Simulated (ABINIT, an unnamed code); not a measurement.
# LiBr (P6_3mc): one start, several treatments of the self-energy, part 2 of 2

Aim: compare treatments of exchange, screening and correlation for the gap of LiBr (P6_3mc).

ABINIT 10.8.3; LDA and many-body steps on it, plane waves. Known limits of the many-body steps: not at the basis limit; no spin-orbit coupling; coarse k mesh.

So far. Step 5 (G0W0, Hybertsen-Louie plasmon pole): Against G0W0 in ABINIT (3×3×2 mesh, 75 bands, screening to 114.3 eV, Godby-Needs plasmon pole), the gap moves by +0.109 eV. Step 6 (G0W0, Engel-Farid plasmon pole): Against G0W0 in ABINIT (3×3×2 mesh, 75 bands, screening to 114.3 eV, Godby-Needs plasmon pole), the gap moves by +0.044 eV.

### Step 7. One-shot Hartree-Fock

This step: one-shot Hartree-Fock on LDA, plane waves, norm-conserving pseudopotentials.

run.abi

```
acell 3*1.0 Angstrom
rprim 
  4.139870978409 -0.000000000002 0.000000000000
  -2.069935489203 3.585233435693 0.000000000000
  0.000000000000 0.000000000000 6.693291490000
ntypat 2
znucl 3 35
natom 4
typat 1 1 2 2
xred 
  0.666666666667 0.333333333333 0.876875240000
  0.333333333333 0.666666666667 0.376875240000
  0.666666666667 0.333333333333 0.498122760000
  0.333333333333 0.666666666667 0.998122760000
pp_dirpath "pseudos"
pseudos "Li.upf, Br.upf"
ecut 33
ngkpt 3 3 2
nshiftk 1
shiftk 0 0 0
kptopt 1
chksymbreak 0
istwfk *1
occopt 1
irdwfk 1
optdriver 4
nband 14
gwcalctyp 5
ecutsigx 33
symsigma 1
nkptgw 1
kptgw 
  0.0000000000 0.0000000000 0.0000000000
bdgw 
  8 12
ixc_sigma 40
fftgw 31
indata_prefix "in"
outdata_prefix "out"
tmpdata_prefix "tmp"
```

Run with:

```sh
$ OMP_NUM_THREADS=1 mpirun -n 4 abinit run.abi > log
```

Numbers of over 12 decimals in the logs are rounded to 6 here.

The program printed:

```text
.Version 10.8.3 of ABINIT. v10.8.2 released Aug 2026.

 Symmetries : space group P6_3 m c (#186); Bravais hP (primitive hexag.)
[... echo of the input left out ...]
== DATASET  1 ==================================================================
-   mpi_nproc: 4, omp_nthreads: 1 (-1 if OMP is not activated)

--- !DatasetInfo
iteration_state: {dtset: 1, }
dimensions: {natom: 4, nkpt: 6, mband: 14, nsppol: 1, nspinor: 1, nspden: 1, mpw: 6102, }
cutoff_energies: {ecut:  33.0, pawecutdg:  -1.0, }
[...]
10  -1.047 -12.934 -16.521   0.000   1.000   0.000 -16.521  -3.587  -4.634
       11   3.587  -7.533  -3.325   0.000   1.000   0.000  -3.325   4.208   7.795
       12   5.619  -8.015  -3.455   0.000   1.000   0.000  -3.455   4.560  10.179

== END DATASET(S) ==============================================================
================================================================================

 -outvars: echo values of variables after computation  --------
           etotal      0.0000000000E+00
            nband          14
             nkpt           6
          spgroup         186
 [... the other variables as echoed above ...]

 Calculation completed.
```

Numbers from this step:

```yaml
quasiparticle_gap_on_the_points_computed: 12.43 eV
starting_gap_on_the_mesh: 4.634 eV
k_of_the_valence_top: 0, 0, 0
k_of_the_conduction_bottom: 0, 0, 0
least_direct_quasiparticle_gap_on_the_computed_points: 12.43 eV
```

Against G0W0 in ABINIT (3×3×2 mesh, 75 bands, screening to 114.3 eV, Godby-Needs plasmon pole), the gap moves by +5.379 eV.

### Step 8. Screening, 3×3×2 mesh, 75 bands, screening to 114.3 eV

This step: RPA screening on LDA, plane waves, norm-conserving pseudopotentials.

run.abi, as its differences from that of step 7:

```diff
@@ -25,14 +25,14 @@
 irdwfk 1
-optdriver 4
-nband 14
-gwcalctyp 5
-ecutsigx 33
-symsigma 1
-nkptgw 1
-kptgw 
-  0.0000000000 0.0000000000 0.0000000000
-bdgw 
-  8 12
-ixc_sigma 40
-fftgw 31
+optdriver 3
+nband 75
+ecuteps 4.2
+inclvkb 2
+awtr 1
+symchi 1
+gwcalctyp 2
+nfreqre 16
+freqremax 40 eV
+nfreqim 8
+spmeth 1
+nomegasf 120
 indata_prefix "in"
```

The program printed:

```text
.Version 10.8.3 of ABINIT. v10.8.2 released Aug 2026.

 Symmetries : space group P6_3 m c (#186); Bravais hP (primitive hexag.)
[... echo of the input left out ...]
== DATASET  1 ==================================================================
-   mpi_nproc: 4, omp_nthreads: 1 (-1 if OMP is not activated)

--- !DatasetInfo
iteration_state: {dtset: 1, }
dimensions: {natom: 4, nkpt: 6, mband: 75, nsppol: 1, nspinor: 1, nspden: 1, mpw: 6102, }
cutoff_energies: {ecut:  33.0, pawecutdg:  -1.0, }
electrons: {nelect:   2.00000000E+01, charge:   0.00000000E+00, occopt:   1.00000000E+00, tsmear:   1.00000000E-02, }

 SCREENING: Calculation of the susceptibility and dielectric matrices

 Based on a program developped by R.W. Godby, V. Olevano, G. Onida, and L. Reining.
 Incorporated in ABINIT by V. Olevano, G.-M. Rignanese, and M. Torrent.
.Using double precision arithmetic ; gwpc =  8

[... cell and pseudopotentials left out ...]
--------------------------------------------------------------------------------

 ==== K-mesh for the wavefunctions ====
 Number of points in the irreducible wedge :     6
[... list of points left out ...]
 Together with 12 symmetry operations and time-reversal symmetry
 yields    18 points in the full Brillouin Zone.

 ==== Q-mesh for the screening function ====
 Number of points in the irreducible wedge :     6
[... list of points left out ...]
 Together with 12 symmetry operations and time-reversal symmetry
 yields    18 points in the full Brillouin Zone.

 setmesh: FFT mesh size selected  =    25x   25x   48
          total number of points  =        30000

 vcoul_init : cutoff-mode = AUXILIARY_FUNCTION
 q-points for optical limit:   1
     1)      0.000010    0.000020    0.000030

- screening: taking advantage of time-reversal symmetry
- Maximum band index for partially occupied states nbvw = 10
- Remaining bands to be divided among processors   nbcw = 65
- Number of bands treated by each node ~16

 Number of electrons calculated from density =   20.0000; Expected =   20.0000
 average of density, n =  0.029832
 r_s =    2.0002
 omega_plasma =   16.6610 [eV]

 calculating chi0 at frequencies [eV] :
  1    0.000000E+00    0.000000E+00
  2    2.666667E+00    0.000000E+00
  3    5.333333E+00    0.000000E+00
[...]
23    0.000000E+00    4.243259E+01
 24    0.000000E+00    5.974555E+01

--------------------------------------------------------------------------------
  q-point number  1        q = ( 0.000000, 0.000000, 0.000000) [r.l.u.]
--------------------------------------------------------------------------------
[... chi0 elements left out ...]
  [... further frequencies ...]

 No. of calculated frequencies >  15, stop printing
 For q-point:  0.000010 0.000020 0.000030
  dielectric constant =   2.8212
  dielectric constant without local fields =   3.3750

  Average fulfillment of the sum rule on Im[epsilon] for q-point    1 :     69.30  [%]
[... wings left out ...]
  q-point number  2        q = ( 0.333333, 0.000000, 0.000000) [r.l.u.]
--------------------------------------------------------------------------------
[... chi0 elements left out ...]
  [... further frequencies ...]

 No. of calculated frequencies >  15, stop printing
  Average fulfillment of the sum rule on Im[epsilon] for q-point    2 :     75.47  [%]

 [... 4 further q-points ...]
```

This step gave:

* ε∞ with local fields, on this mesh, along the program's q direction: 2.821
* the same without local fields: 3.375
* plasma frequency: 16.66 eV
* plane waves in the screening matrix: 287

### Step 9. G0W0, contour deformation

This step: G0W0 on LDA, plane waves, norm-conserving pseudopotentials.

run.abi, as its differences from that of step 8:

```diff
@@ -25,14 +25,14 @@
 irdwfk 1
-optdriver 3
+optdriver 4
 nband 75
+gwcalctyp 2
+ecutsigx 33
+symsigma 1
+nkptgw 1
+kptgw 
+  0.0000000000 0.0000000000 0.0000000000
+bdgw 
+  8 12
 ecuteps 4.2
-inclvkb 2
-awtr 1
-symchi 1
-gwcalctyp 2
-nfreqre 16
-freqremax 40 eV
-nfreqim 8
-spmeth 1
-nomegasf 120
+irdscr 1
 indata_prefix "in"
```

The program printed:

```text
.Version 10.8.3 of ABINIT. v10.8.2 released Aug 2026.

 Symmetries : space group P6_3 m c (#186); Bravais hP (primitive hexag.)
[... echo of the input left out ...]
== DATASET  1 ==================================================================
-   mpi_nproc: 4, omp_nthreads: 1 (-1 if OMP is not activated)

--- !DatasetInfo
iteration_state: {dtset: 1, }
dimensions: {natom: 4, nkpt: 6, mband: 75, nsppol: 1, nspinor: 1, nspden: 1, mpw: 6102, }
cutoff_energies: {ecut:  33.0, pawecutdg:  -1.0, }
[...]
9  -1.089 -12.919 -16.584   2.146   0.801  -0.248 -14.136  -1.216  -2.305
[...]
12   5.619  -8.015  -3.455  -2.893   0.840  -0.191  -6.615   1.400   7.019
       12   0.000   0.000   0.000  -0.001   0.000   0.000  -0.001  -0.001  -0.001

== END DATASET(S) ==============================================================
================================================================================

 -outvars: echo values of variables after computation  --------
           etotal      0.0000000000E+00
            nband          75
             nkpt           6
          spgroup         186
 [... the other variables as echoed above ...]

 Calculation completed.
```

This step gave:

```yaml
g0w0_gap_on_the_points_computed: 7.014 eV
starting_gap_on_the_mesh: 4.634 eV
k_of_the_valence_top: 0, 0, 0
k_of_the_conduction_bottom: 0, 0, 0
least_direct_g0w0_gap_on_the_computed_points: 7.014 eV
```

Against G0W0 in ABINIT (3×3×2 mesh, 75 bands, screening to 114.3 eV, Godby-Needs plasmon pole), the gap moves by −0.036 eV.

### Step 10. The runs together

| run | mesh | bands | screening cutoff (eV) | DFT gap (eV) | gap on the mesh (eV) | direct (eV) | ε∞ used |
| --- | --- | --- | --- | --- | --- | --- | --- |
| G0W0, Godby-Needs plasmon pole | 3×3×2 | 75 | 114.3 | 4.634 | 7.050 | 7.050 | 2.81 |
| G0W0, Hybertsen-Louie plasmon pole | 3×3×2 | 75 | 114.3 | 4.634 | 7.159 | 7.159 | 2.81 |
| G0W0, Engel-Farid plasmon pole | 3×3×2 | 75 | 114.3 | 4.634 | 7.094 | 7.094 | 2.81 |
| one-shot Hartree-Fock | 3×3×2 | - | - | 4.634 | 12.429 | 12.429 | - |
| G0W0, contour deformation | 3×3×2 | 75 | 114.3 | 4.634 | 7.014 | 7.014 | 2.82 |

### Step 11. Results

| Item | Value |
| --- | --- |
| G0W0, Godby-Needs plasmon pole | 7.050 eV |
| G0W0, Hybertsen-Louie plasmon pole | 7.159 eV |
| G0W0, Engel-Farid plasmon pole | 7.094 eV |
| one-shot Hartree-Fock | 12.429 eV |
| G0W0, contour deformation | 7.014 eV |
| known limits | not at the basis limit; no spin-orbit coupling; coarse k mesh |

In words: G0W0, Hybertsen-Louie plasmon pole: +0.109 eV against G0W0, Godby-Needs plasmon pole. G0W0, Engel-Farid plasmon pole: +0.044 eV against G0W0, Godby-Needs plasmon pole. One-shot Hartree-Fock: +5.379 eV against G0W0, Godby-Needs plasmon pole. G0W0, contour deformation: −0.036 eV against G0W0, Godby-Needs plasmon pole. Bare exchange alone opens the gap to 12.43 eV; against G0W0, correlation takes back 5.38 eV. Bands and cutoff are finite, so the gap is not at the basis limit. The miss can reach some tenths of an eV and take either sign; the mesh is an error of its own. In the G0W0 runs levels were corrected at 1 k point alone, so a gap called «on the mesh» is the least over those, and an edge elsewhere would be missed. The 3×3×2 mesh is coarse for this cell, which bears on the long-range parts of exchange and screening. The many-body steps are scalar-relativistic: spin-orbit coupling is not in them.

[Paths, hosts, dates, memory and timing lines, banners, echoed tables and standing remarks are left out of the program output.]

[Logs are printed without paths, hosts, clocks, repeated set-up lines and the standing remarks that a program may print on its own settings, such as how far it seeks lower states.]

[Runs of the session that timed out or met a known fault of the program may be left out.]

[Hosts, paths, dates, database ids (printed as entryN), source tags and the programs' standing remarks are cut or masked in the printed files.]

[G0W0 gaps are taken among the corrected bands and points alone; a level outside them can change the order at an edge.]

[Where the unnamed code stands beside ABINIT at settings called matched, ABINIT's density can come from a denser mesh and the files from another edition; pairs whose starting gaps differed by over 0.03 eV were left out, so agreement reads better than it is.]
